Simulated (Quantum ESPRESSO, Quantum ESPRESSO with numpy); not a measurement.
# Strain and the band edges of KF (Carobbiite), part 2 of 2

Aim: how do the band edges of KF (Carobbiite) move and split under small strains?

Quantum ESPRESSO 7.5; DFT PBEsol, scalar-relativistic, plane waves, PseudoDojo norm-conserving pseudopotentials.

So far. Step 6 (Ground state of the strained cell: uniform, -1 %): The run ends at a pressure of 0.22 GPa. Step 8 (Ground state of the strained cell: along z, +1 %): The run ends at a pressure of -1.02 GPa.

**10. Ground state of the strained cell: along z, -1 %**

The same strain reversed: the difference of the two runs gives the linear term.

The cell differs from the one that the last finished run ended in (a 3.798 → 3.760 Å, b 3.798 → 3.760 Å, α 60.2 → 59.8°, β 60.2 → 59.8°, γ 59.7 → 60.3°).

Input file scf.in:

```
 &control
    calculation='scf',
    prefix='x',
    outdir='./tmp',
    pseudo_dir='./pseudo',
    tprnfor=.true.,
    tstress=.true.,
 /
 &system
    ibrav=0,
    nat=2,
    ntyp=2,
    ecutwfc=84.0,
    occupations='fixed',
    nbnd=10,
 /
 &electrons
    conv_thr=1.0d-10,
    mixing_beta=0.7,
    electron_maxstep=100,
 /
ATOMIC_SPECIES
 K      39.0983  K.upf
 F      18.9984  F.upf
CELL_PARAMETERS angstrom
     0.000000000    2.671850000    2.645131500
     2.671850000    0.000000000    2.645131500
     2.671850000    2.671850000    0.000000000
ATOMIC_POSITIONS crystal
 K      0.000000000   0.000000000   0.000000000
 F      0.500000000   0.500000000   0.500000000
K_POINTS automatic
 6 6 6 0 0 0
```

Run with:

```bash
$ OMP_NUM_THREADS=1 mpirun -n 8 pw.x -nk 8 -in scf.in > scf.out
```

What it wrote:

```text
[banner, memory and clock lines left out]
Program PWSCF v.7.5

     Message from routine setup:
     using ibrav=0 with symmetry is DISCOURAGED, use correct ibrav instead

     G-vector sticks info

     bravais-lattice index     =            0
     lattice parameter (alat)  =       7.1048  a.u.
     unit-cell volume          =     254.8578 (a.u.)^3
     number of atoms/cell      =            2
     number of atomic types    =            2
     number of electrons       =        16.00
[...]
atom    2 type  2   force =     0.00000000    0.00000000    0.00000000

     Total force =     0.000000     Total SCF correction =     0.000000

     Computing stress (Cartesian axis) and pressure

          total   stress  (Ry/bohr**3)                   (kbar)     P=       -4.30
  -0.00004106   0.00000000  -0.00000000           -6.04        0.00       -0.00
   0.00000000  -0.00004106  -0.00000000            0.00       -6.04       -0.00
  -0.00000000   0.00000000  -0.00000559           -0.00        0.00       -0.82

     XML data file, charge density, pseudopotentials, collected wavefunctions
[key lines of the parts left out:]
!    total energy              =    -109.34023802 Ry
convergence has been achieved in  10 iterations
```

Run time: 8.7 s. Hardware: 8 MPI ranks of Intel Xeon Platinum 8259CL at 2.50GHz (Skylake/Cascade Lake), shared host; peak memory 0.39 GiB.

The run ends at a pressure of -0.43 GPa.

**11. Strained cell: along z, -1 %**

Input file bands.in:

```
 &control
  verbosity = 'high'
    calculation='bands',
    prefix='x',
    outdir='./tmp',
    pseudo_dir='./pseudo',
 /
 &system
  nbnd = 16
    ibrav=0,
    nat=2,
    ntyp=2,
    ecutwfc=84.0,
    occupations='fixed',
 /
 &electrons
  diago_full_acc = .true.
  diago_thr_init = 1.0d-9
    conv_thr=1.0d-10,
    mixing_beta=0.7,
    electron_maxstep=100,
 /
ATOMIC_SPECIES
 K      39.0983  K.upf
 F      18.9984  F.upf
CELL_PARAMETERS angstrom
     0.000000000    2.671850000    2.645131500
     2.671850000    0.000000000    2.645131500
     2.671850000    2.671850000    0.000000000
ATOMIC_POSITIONS crystal
 K      0.000000000   0.000000000   0.000000000
 F      0.500000000   0.500000000   0.500000000
K_POINTS crystal
 2
   0.000000000  0.000000000  0.000000000 1
   0.000000000  0.000000000  0.000000000 1
```

Run with:

```bash
$ OMP_NUM_THREADS=1 mpirun -n 8 pw.x -nk 8 -in bands.in > bands.out
```

What it wrote:

```text
[banner, memory and clock lines left out]
Program PWSCF v.7.5

     Atomic positions and unit cell read from directory:
     ./tmp/x.save/

     Message from routine setup:
     using ibrav=0 with symmetry is DISCOURAGED, use correct ibrav instead

     Message from routine divide_et_impera:
     suboptimal parallelization: some nodes have no k-points

     G-vector sticks info

     bravais-lattice index     =            0
     lattice parameter (alat)  =       7.1048  a.u.
     unit-cell volume          =     254.8578 (a.u.)^3
     number of atoms/cell      =            2
[...]
Band Structure Calculation
     Davidson diagonalization with overlap

     Computing kpt #:     1  of     1 on this pool

     ethr =  1.00E-09,  avg # of iterations = 44.0

     End of band structure calculation

          k = 0.0000 0.0000 0.0000 (  3343 PWs)   bands (ev):

   -24.4130 -16.9762  -7.7180  -7.7180  -7.7169   1.4996   1.4996   1.5156
     7.6171  12.1624  12.1624  12.2227  13.7780  13.8752  18.2447  25.7715

          k = 0.0000 0.0000 0.0000 (  3343 PWs)   bands (ev):

   -24.4130 -16.9762  -7.7180  -7.7180  -7.7169   1.4996   1.4996   1.5156
     7.6171  12.1624  12.1624  12.2227  13.7780  13.8752  18.2447  25.7715

     XML data file, pseudopotentials, collected wavefunctions
```

It took 4.7 s on 8 MPI ranks; peak memory 0.39 GiB.

From the highest filled level of the list; bands 1 to 8 are filled. Levels at the listed points:

```
k1  k2  k3  band 6 (eV)  band 7 (eV)  band 8 (eV)  band 9 (eV)  band 10 (eV)  band 11 (eV)
 0   0   0       -0.016       -0.016            0        6.101         10.65         10.65
 0   0   0       -0.016       -0.016            0        6.101         10.65         10.65
```

**12. Ground state of the strained cell: shear along [111], +1 %**

A shear along [111] gives the trigonal potential and C44.

The cell differs from the one that the last finished run ended in (a 3.760 → 3.817 Å, b 3.760 → 3.817 Å, c 3.779 → 3.817 Å, α 59.8 → 58.7°, β 59.8 → 58.7°, γ 60.3 → 58.7°).

scf.in: that of step 10 with these lines changed.

```diff
@@ -25,5 +25,5 @@
 CELL_PARAMETERS angstrom
-     0.000000000    2.671850000    2.645131500
-     2.671850000    0.000000000    2.645131500
-     2.671850000    2.671850000    0.000000000
+     0.053437000    2.698568500    2.698568500
+     2.698568500    0.053437000    2.698568500
+     2.698568500    2.698568500    0.053437000
 ATOMIC_POSITIONS crystal
```

Run with:

```bash
$ OMP_NUM_THREADS=1 mpirun -n 8 pw.x -nk 8 -in scf.in > scf.out
```

What it wrote:

```text
[banner, memory and clock lines left out]
Program PWSCF v.7.5

     Message from routine setup:
     using ibrav=0 with symmetry is DISCOURAGED, use correct ibrav instead

     G-vector sticks info

     bravais-lattice index     =            0
     lattice parameter (alat)  =       7.2126  a.u.
     unit-cell volume          =     257.3555 (a.u.)^3
     number of atoms/cell      =            2
     number of atomic types    =            2
     number of electrons       =        16.00
[...]
atom    2 type  2   force =     0.00000000   -0.00000000   -0.00000000

     Total force =     0.000000     Total SCF correction =     0.000000

     Computing stress (Cartesian axis) and pressure

          total   stress  (Ry/bohr**3)                   (kbar)     P=       -7.49
  -0.00005094  -0.00002005  -0.00002005           -7.49       -2.95       -2.95
  -0.00002005  -0.00005094  -0.00002005           -2.95       -7.49       -2.95
  -0.00002005  -0.00002005  -0.00005094           -2.95       -2.95       -7.49

     XML data file, charge density, pseudopotentials, collected wavefunctions
[key lines of the parts left out:]
!    total energy              =    -109.34001876 Ry
convergence has been achieved in  11 iterations
```

Wall time 11 s (8 MPI ranks); peak memory 0.39 GiB.

The run ends at a pressure of -0.75 GPa.

**13. Strained cell: shear along [111], +1 %**

bands.in: that of step 11 with these lines changed.

```diff
@@ -26,5 +26,5 @@
 CELL_PARAMETERS angstrom
-     0.000000000    2.671850000    2.645131500
-     2.671850000    0.000000000    2.645131500
-     2.671850000    2.671850000    0.000000000
+     0.053437000    2.698568500    2.698568500
+     2.698568500    0.053437000    2.698568500
+     2.698568500    2.698568500    0.053437000
 ATOMIC_POSITIONS crystal
```

Run with:

```bash
$ OMP_NUM_THREADS=1 mpirun -n 8 pw.x -nk 8 -in bands.in > bands.out
```

What it wrote:

```text
[banner, memory and clock lines left out]
Program PWSCF v.7.5

     Atomic positions and unit cell read from directory:
     ./tmp/x.save/

     Message from routine setup:
     using ibrav=0 with symmetry is DISCOURAGED, use correct ibrav instead

     Message from routine divide_et_impera:
     suboptimal parallelization: some nodes have no k-points

     G-vector sticks info

     bravais-lattice index     =            0
     lattice parameter (alat)  =       7.2126  a.u.
     unit-cell volume          =     257.3555 (a.u.)^3
     number of atoms/cell      =            2
[...]
Band Structure Calculation
     Davidson diagonalization with overlap

     Computing kpt #:     1  of     1 on this pool

     ethr =  1.00E-09,  avg # of iterations = 32.0

     End of band structure calculation

          k = 0.0000 0.0000 0.0000 (  3365 PWs)   bands (ev):

   -24.5119 -17.0370  -7.8331  -7.8182  -7.8182   1.4196   1.4506   1.4506
     7.4996  11.8925  12.1829  12.1829  13.7249  13.7249  18.1166  25.2163

          k = 0.0000 0.0000 0.0000 (  3365 PWs)   bands (ev):

   -24.5119 -17.0370  -7.8331  -7.8182  -7.8182   1.4196   1.4506   1.4506
     7.4996  11.8925  12.1829  12.1829  13.7249  13.7249  18.1166  25.2163

     XML data file, pseudopotentials, collected wavefunctions
```

The job ended after 2.8 s (8 MPI ranks; peak memory 0.39 GiB).

From the highest filled level of the list; bands 1 to 8 are filled. Levels at the listed points:

```csv
k1,k2,k3,band 6 (eV),band 7 (eV),band 8 (eV),band 9 (eV),band 10 (eV),band 11 (eV)
0,0,0,-0.031,0,0,6.049,10.44,10.73
0,0,0,-0.031,0,0,6.049,10.44,10.73
```

**14. Ground state of the strained cell: shear along [111], -1 %**

The same strain reversed: the difference of the two runs gives the linear term.

The cell differs from the one that the last finished run ended in (a 3.817 → 3.741 Å, b 3.817 → 3.741 Å, c 3.817 → 3.741 Å, α 58.7 → 61.3°, β 58.7 → 61.3°, γ 58.7 → 61.3°).

scf.in: that of step 12 with these lines changed.

```diff
@@ -25,5 +25,5 @@
 CELL_PARAMETERS angstrom
-     0.053437000    2.698568500    2.698568500
-     2.698568500    0.053437000    2.698568500
-     2.698568500    2.698568500    0.053437000
+    -0.053437000    2.645131500    2.645131500
+     2.645131500   -0.053437000    2.645131500
+     2.645131500    2.645131500   -0.053437000
 ATOMIC_POSITIONS crystal
```

Run with:

```bash
$ OMP_NUM_THREADS=1 mpirun -n 8 pw.x -nk 8 -in scf.in > scf.out
```

What it wrote:

```text
[banner, memory and clock lines left out]
Program PWSCF v.7.5

     Message from routine setup:
     using ibrav=0 with symmetry is DISCOURAGED, use correct ibrav instead

     G-vector sticks info

     bravais-lattice index     =            0
     lattice parameter (alat)  =       7.0698  a.u.
     unit-cell volume          =     257.3544 (a.u.)^3
     number of atoms/cell      =            2
     number of atomic types    =            2
     number of electrons       =        16.00
[...]
atom    2 type  2   force =    -0.00000000   -0.00000000    0.00000000

     Total force =     0.000000     Total SCF correction =     0.000000

     Computing stress (Cartesian axis) and pressure

          total   stress  (Ry/bohr**3)                   (kbar)     P=       -7.50
  -0.00005099   0.00001790   0.00001790           -7.50        2.63        2.63
   0.00001790  -0.00005099   0.00001790            2.63       -7.50        2.63
   0.00001790   0.00001790  -0.00005099            2.63        2.63       -7.50

     XML data file, charge density, pseudopotentials, collected wavefunctions
[key lines of the parts left out:]
!    total energy              =    -109.34002790 Ry
convergence has been achieved in  10 iterations
```

Elapsed: 8.4 s, on 8 MPI ranks; peak memory 0.39 GiB.

The run ends at a pressure of -0.75 GPa.

**15. Strained cell: shear along [111], -1 %**

bands.in: that of step 13 with these lines changed.

```diff
@@ -26,5 +26,5 @@
 CELL_PARAMETERS angstrom
-     0.053437000    2.698568500    2.698568500
-     2.698568500    0.053437000    2.698568500
-     2.698568500    2.698568500    0.053437000
+    -0.053437000    2.645131500    2.645131500
+     2.645131500   -0.053437000    2.645131500
+     2.645131500    2.645131500   -0.053437000
 ATOMIC_POSITIONS crystal
```

Run with:

```bash
$ OMP_NUM_THREADS=1 mpirun -n 8 pw.x -nk 8 -in bands.in > bands.out
```

What it wrote:

```text
[banner, memory and clock lines left out]
Program PWSCF v.7.5

     Atomic positions and unit cell read from directory:
     ./tmp/x.save/

     Message from routine setup:
     using ibrav=0 with symmetry is DISCOURAGED, use correct ibrav instead

     Message from routine divide_et_impera:
     suboptimal parallelization: some nodes have no k-points

     G-vector sticks info

     bravais-lattice index     =            0
     lattice parameter (alat)  =       7.0698  a.u.
     unit-cell volume          =     257.3544 (a.u.)^3
     number of atoms/cell      =            2
[...]
Band Structure Calculation
     Davidson diagonalization with overlap

     Computing kpt #:     1  of     1 on this pool

     ethr =  1.00E-09,  avg # of iterations = 41.0

     End of band structure calculation

          k = 0.0000 0.0000 0.0000 (  3365 PWs)   bands (ev):

   -24.5118 -17.0371  -7.8276  -7.8276  -7.8140   1.4306   1.4306   1.4594
     7.4998  11.9813  11.9813  12.2970  13.7247  13.7247  18.1174  25.4222

          k = 0.0000 0.0000 0.0000 (  3365 PWs)   bands (ev):

   -24.5118 -17.0371  -7.8276  -7.8276  -7.8140   1.4306   1.4306   1.4594
     7.4998  11.9813  11.9813  12.2970  13.7247  13.7247  18.1174  25.4222

     XML data file, pseudopotentials, collected wavefunctions
```

Wall time 2.5 s (8 MPI ranks); peak memory 0.39 GiB; 18 s of CPU time.

From the highest filled level of the list; bands 1 to 8 are filled. Levels at the listed points:

```
k1  k2  k3  band 6 (eV)  band 7 (eV)  band 8 (eV)  band 9 (eV)  band 10 (eV)  band 11 (eV)
 0   0   0      -0.0288      -0.0288            0         6.04         10.52         10.52
 0   0   0      -0.0288      -0.0288            0         6.04         10.52         10.52
```

**16. Deformation potentials**

Levels of different cells share no zero. Differences between bands need none; single edges are taken against the potential at the nuclei and a deep semicore band.

This step: DFT PBEsol, scalar-relativistic, plane waves, PseudoDojo norm-conserving pseudopotentials (Quantum ESPRESSO with numpy post-processing).

This step gave:

| Quantity | Value |
| --- | --- |
| bulk modulus | 29.7 GPa |
| conduction volume potential | -1.727 eV, from the deepest semicore band |
| valence volume potential | 3.26 eV, from the deepest semicore band |
| C11 | 61.6 GPa |
| C12 | 13.6 GPa |
| C44 | 14 GPa |
| shear deformation potential b | -0.496 eV (Bir-Pikus, valence band at Γ) |
| shear deformation potential d | -0.576 eV (Bir-Pikus, valence band at Γ) |
| effective acoustic potentials | 1.73, 3.44 eV, electrons and holes, as the scattering model takes them: the volume part, with a shear part where a uniaxial potential or b and d were obtained; below cubic symmetry the r.m.s. over the strain directions that were run, each counted once |
| volume deformation potential of the gap | -4.987 eV, dE_gap/dlnV |
| pressure coefficient of the gap | 168 meV/GPa |

Central differences at +-0.01; hydro per unit volume strain; trig: xy = yz = xz; mean over a degenerate set; potential at the nuclei: smooth potential under a Gaussian of 0.2 Å, mean over atoms; neither reference gives absolute potentials. Deformation, by row:

```
strain        band  point  kx (Å⁻¹)  ky (Å⁻¹)  kz (Å⁻¹)  dE/d(strain), from the electrostatic potential at the nuclei (eV)  the same from the deepest semicore band (eV)  lowest branch less the mean (eV)  highest branch less the mean (eV)
 hydro  conduction      Γ         0         0         0                                                              -3.12                                        -1.727                                 -                                  -
 hydro     valence      Γ         0         0         0                                                              1.867                                          3.26                                 0                                  0
    zz  conduction      Γ         0         0         0                                                             -3.117                                        -1.721                                 -                                  -
    zz     valence      Γ         0         0         0                                                              1.866                                         3.262                            -0.991                              0.496
  trig  conduction      Γ         0         0         0                                                              -0.01                                        -0.002                                 -                                  -
  trig     valence      Γ         0         0         0                                                              0.005                                         0.013                            -1.995                              0.997
```

One per cent more volume, by uniform scaling, moves the gap of 6.06 eV by -50 meV.

**17. Summary of results**

* bulk modulus: 29.7 GPa
* conduction volume potential: -1.727 eV, from the deepest semicore band
* valence volume potential: 3.26 eV, from the deepest semicore band
* C11: 61.6 GPa
* C12: 13.6 GPa
* C44: 14 GPa
* shear deformation potential b: -0.496 eV (Bir-Pikus, valence band at Γ)
* shear deformation potential d: -0.576 eV (Bir-Pikus, valence band at Γ)
* effective acoustic potentials: 1.73, 3.44 eV, electrons and holes, as the scattering model takes them: the volume part, with a shear part where a uniaxial potential or b and d were obtained; below cubic symmetry the r.m.s. over the strain directions that were run, each counted once
* volume deformation potential of the gap: -4.987 eV, dE_gap/dlnV
* pressure coefficient of the gap: 168 meV/GPa

**Reading.** The gap changes by -4.99 eV per unit of uniform volume strain, and by 168 meV per GPa of hydrostatic pressure. Uniform shrinking of the cell opens the gap. Differences between bands need no reference. Shifts of a single edge depend on the reference, and neither one used here is absolute. Without spin–orbit coupling the valence top is threefold; the coupling would split off one band and change the heavy-hole masses.

[Launcher and loader lines and one remark on files are left out of these logs.]

[Logs are printed without paths, hosts, clocks, repeated set-up lines and the standing remarks that a program may print on its own settings, such as how far it seeks lower states.]

[Hosts, paths, dates, database ids (printed as entryN), source tags and the programs' standing remarks are cut or masked in the printed files.]
